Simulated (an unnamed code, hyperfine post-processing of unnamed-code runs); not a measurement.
# Fermi-contact shifts in LiFeSnO4, part 2 of 2

Wanted: contact shifts and dipolar anisotropies of 7Li, 119Sn and 17O in paramagnetic LiFeSnO4 at 320 K.

DFT, PBEsol+U, plane-wave PAW, default files, collinear spin, scalar-relativistic.

So far. Step 2 (The ferromagnetic state): Spin density in the bc plane at fractional x = 0.500, with atoms of Fe and O and Li within 0.2 Å of it.

In doubt: where a d or f shell is part filled, a hybrid can land on a higher state (unnamed code), so the values of those runs are not to be relied on.

### Step 3. Spin flips

Above the ordering point the moments are not free: their couplings set the Weiss constant, which scales every shift. Reversing one ion measures these couplings, and shows at once how much of each shift that ion sends.

Contents of input.yaml:

```yaml
crystal:
  lattice:
    - [3.115776, 0.0, 0.0]
    - [0.0, 5.185557, 0.0]
    - [0.0, 0.0, 9.916134]
  atoms:
    - { symbol: Sn, position: [0.0, 0.7230151352, 0.1332054846] }
    - { symbol: Sn, position: [0.0, 0.2769848648, 0.6332054846] }
    - { symbol: Fe, position: [0.5, 0.7638187564, 0.8476156404], spin: -3.9 }
    - { symbol: Fe, position: [0.5, 0.2361812436, 0.3476156404], spin: 3.9 }
    - { symbol: O, position: [0.5, 0.5488081592, 0.0261545216] }
    - { symbol: O, position: [0.5, 0.0888689689, 0.7333122475] }
    - { symbol: O, position: [0.5, 0.9111310311, 0.2333122475] }
    - { symbol: O, position: [0.5, 0.4511918408, 0.5261545216] }
    - { symbol: O, position: [0.0, 0.5765357309, 0.7713386059] }
    - { symbol: O, position: [0.0, 0.9589334879, 0.9616114859] }
    - { symbol: O, position: [0.0, 0.4234642691, 0.2713386059] }
    - { symbol: O, position: [0.0, 0.0410665121, 0.4616114859] }
    - { symbol: Li, position: [0.5, 0.7879782745, 0.4557600141] }
    - { symbol: Li, position: [0.5, 0.2120217255, 0.9557600141] }
magnetization:
  spin_polarized: true
kpoints:
  mp_grid: { grid: [7, 4, 2] }
scf:
  lower_state_search: "off"
  occupations: { method: fermi_dirac, width: 0.02 }
hamiltonian:
  xc: pbesol
  hubbard: [{ species: Fe, l: d, u_eff: 4 }]
output:
  efg:
    contact_densities: true
    quadrupole_moments_barn: { O: -0.02558, Li: -0.0401 }
  forces: false
```

Launch:

```bash
$ dft run input.yaml --threads 4 --pin off --max-ram 8192MiB --backend cpu --events-out ev --progress --plain --runs-dir out
```

What it wrote:

```text
[a pick of lines, long numbers rounded; other set-up, energy and force rows are left out]
[...]
atom   1  Sn V_zz =    +5.176640   η = 0.2330   by run symmetry: allowed
[...]
atom   2  Sn V_zz =    +5.176504   η = 0.2330   by run symmetry: allowed
[...]
atom   3  Fe V_zz =    -1.799667   η = 0.6767   by run symmetry: allowed
[...]
atom   4  Fe V_zz =    -1.799687   η = 0.6767   by run symmetry: allowed
[...]
atom   5  O  V_zz =    -4.555672   η = 0.0686   by run symmetry: allowed   C_q = +2.8178 MHz
[...]
atom   6  O  V_zz =    -7.710574   η = 0.0135   by run symmetry: allowed   C_q = +4.7692 MHz
[...]
atom   7  O  V_zz =    -7.710563   η = 0.0135   by run symmetry: allowed   C_q = +4.7692 MHz
[...]
atom   8  O  V_zz =    -4.555736   η = 0.0686   by run symmetry: allowed   C_q = +2.8178 MHz
[...]
atom   9  O  V_zz =    -6.215641   η = 0.8413   by run symmetry: allowed   C_q = +3.8445 MHz
[...]
atom  10  O  V_zz =    +3.335782   η = 0.8573   by run symmetry: allowed   C_q = -2.0633 MHz
[...]
atom  11  O  V_zz =    -6.215800   η = 0.8413   by run symmetry: allowed   C_q = +3.8446 MHz
[...]
atom  12  O  V_zz =    +3.335844   η = 0.8573   by run symmetry: allowed   C_q = -2.0633 MHz
[...]
atom  13  Li V_zz =    +0.185777   η = 0.5948   by run symmetry: allowed   C_q = -0.1801 MHz
[...]
atom  14  Li V_zz =    +0.185779   η = 0.5949   by run symmetry: allowed   C_q = -0.1801 MHz
[...]
Occupation matrices written to <dir>
```

The job ended after 41 s (4 threads of Arm Neoverse N1, shared host; peak memory 0.96 GiB; 2.6 min of CPU time).

The parallel state has -25688.8585 eV at zero smearing. Each flip reverses one ion with all its periodic images. It gives an energy and, by half the change of the contact field, the share of that set of ions in each shift at 320 K (ppm; atoms of one site can get unlike shares):

| atom reversed | energy (eV) | change (meV) | Li | Sn | O(1) | O(2) | O(3) | O(4) |
| --- | --- | --- | --- | --- | --- | --- | --- | --- |
| Fe3 | -25688.8746 | -16.0 | 61 / 521 | -4130 / 50400 | 2820 / 17600 | 565 / 27700 | 1190 / 45700 | 300 / 29800 |

In mean-field theory Θ = ΔE (S + 1) / (6 S k_B): Θ = -43 K. Couplings between an ion and its own images are missing, and in this cell images lie no farther than 1.2 times the shortest distance between magnetic ions, so couplings that may matter are lost and this Θ is not relied on. Θ = 0 is used for the shifts.

### Step 4. Cost against result

Spin transfer to the ligands hangs on how far the functional delocalises the open shell, so other levels show how much the fields depend on it.

Contact fields (T) with all moments parallel; times on 4 threads of Arm Neoverse N1, shared host. HSE06 ran on a 5×3×2 mesh, against 7×4×2 for the first row. Each level takes the cutoff that its files ask for.

| level | moment (μB) | time | Li | Sn | O(1) | O(2) | O(3) | O(4) |
| --- | --- | --- | --- | --- | --- | --- | --- | --- |
| PBEsol +U Fe 4 eV | 10.00 | 52 s | 0.119 | 9.44 | 4.17 | 5.77 | 9.58 | 6.15 |
| PBEsol +U Fe 5.3 eV | 10.00 | 41 s | 0.115 | 8.93 | 3.99 | 5.48 | 9.22 | 5.93 |
| r2SCAN +U Fe 2.5 eV | 10.00 | 83 s | 0.0687 | 6.42 | 4.79 | 6.48 | 11.8 | 7.49 |
| HSE06 (in doubt) | 10.00 | 3.4 min | 0.0397 | 4.41 | 4.49 | 6.17 | 11.2 | 7.08 |

### Step 5. Scaling to the paramagnet

The shift is δ = B · g μB (S + 1) / (3 k_B (T − Θ)) with g = 2; at 320 K and Θ = 0 K one tesla gives 4898 ppm. The anisotropy is a sum over point dipoles on the Fe ions, scaled alike; on atoms bound to Fe, spin in their own p shell adds an anisotropy that this leaves out.

| site | nucleus | δ_iso (ppm) | with the calculated Θ | reduced anisotropy (ppm) | asymmetry |
| --- | --- | --- | --- | --- | --- |
| Li | 7Li | 583 | 513 | 2880 | 0.18 |
| Sn | 119Sn | 46300 | 40700 | 1440 | 0.20 |
| O(1) | 17O | 20400 | 18000 | 5380 | 0.14 |
| O(2) | 17O | 28200 | 24900 | 5330 | 0.07 |
| O(3) | 17O | 46900 | 41300 | -5720 | 0.68 |
| O(4) | 17O | 30100 | 26500 | -4290 | 0.03 |

The reduced anisotropy is δ_zz − δ_iso, with zz the principal value farthest from δ_iso. The Weiss constant adds its own doubt: exchange couplings from semilocal functionals with a U can miss even their sign, and a Θ lower by 100 K would lower every shift by 24 %.

7Li MAS at 4.7 T (77.8 MHz), 62.5 kHz, 320 K; contact and dipolar shift alone, no orbital or quadrupolar part; lines under 1.5 % of the strongest are left out. NMR lines, with heights relative to the strongest:

| position (ppm) | label | intensity |
| --- | --- | --- |
| -1827.9 | Li -3 | 4.8 |
| -1024.3 | Li -2 | 32 |
| -220.7 | Li -1 | 100 |
| 582.9 | Li centre | 55 |
| 1386.4 | Li +1 | 27 |
| 2190.0 | Li +2 | 42 |
| 2993.6 | Li +3 | 15 |
| 3797.2 | Li +4 | 5.2 |

119Sn MAS at 4.7 T (75.0 MHz), 62.5 kHz, 320 K; contact and dipolar shift alone, no orbital or quadrupolar part; lines under 1.5 % of the strongest are left out. Lines of the NMR spectrum (strongest = 100):

| position (ppm) | label | intensity |
| --- | --- | --- |
| 44588.2 | Sn -2 | 2.2 |
| 45421.1 | Sn -1 | 29 |
| 46254.0 | Sn centre | 100 |
| 47086.8 | Sn +1 | 18 |
| 47919.7 | Sn +2 | 7.2 |

### Step 6. What came out

* spin of Fe: 2.50
* Weiss constant, mean field (rough, not used): -43 K
* 7Li contact shift at 320 K, Θ = 0 K: 583 ppm
* 119Sn contact shift at 320 K, Θ = 0 K: 46300 ppm
* 17O contact shift at 320 K, Θ = 0 K: 20400, 28200, 46900, 30100 ppm

What this shows: At 320 K the Fe moments shift 7Li on Li by 583 ppm, 119Sn on Sn by 46300 ppm, 17O on O(1) by 20400 ppm, 17O on O(2) by 28200 ppm, 17O on O(3) by 46900 ppm and 17O on O(4) by 30100 ppm, scaled with a pure Curie law. No measured Weiss constant is at hand, and the one from single flips is too rough to scale with, so the shifts are given for a pure Curie law; each 30 K of Θ would move them by about 9 %. The calculated Θ of -43 K would multiply them by 0.88. Over the levels shown that keep the moment and carry no mark, the field at Li runs from 0.0687 T (r2SCAN +U Fe 2.5 eV) to 0.119 T (PBEsol +U Fe 4 eV). 2 further runs of this session (trial settings, or flips that did not finish) are not shown. All this holds only well above the ordering temperature and the strongest exchange, neither of which is computed. The orbital (chemical) shift and the pseudocontact shift from g anisotropy are not included. For anions bound to the magnetic ion the point-dipole anisotropy lacks the spin in their own p orbitals, and their lines are broad and relax fast. On O(1), O(3) and O(4) total and valence fields differ by over a quarter of the total (by up to 0.37 times the total); that core part hangs on the functional and on the program's treatment of the cores, and where it exceeds the total neither size nor sign of the shift is settled. The dipole sum is for a spherical crystallite; bulk susceptibility, which broadens real lines, and quadrupolar couplings are left out.

[Logs are printed without paths, hosts, clocks, repeated set-up lines and the standing remarks that a program may print on its own settings, such as how far it seeks lower states.]

[Hosts, paths, dates, database ids (printed as entryN), source tags and the programs' standing remarks are cut or masked in the printed files.]
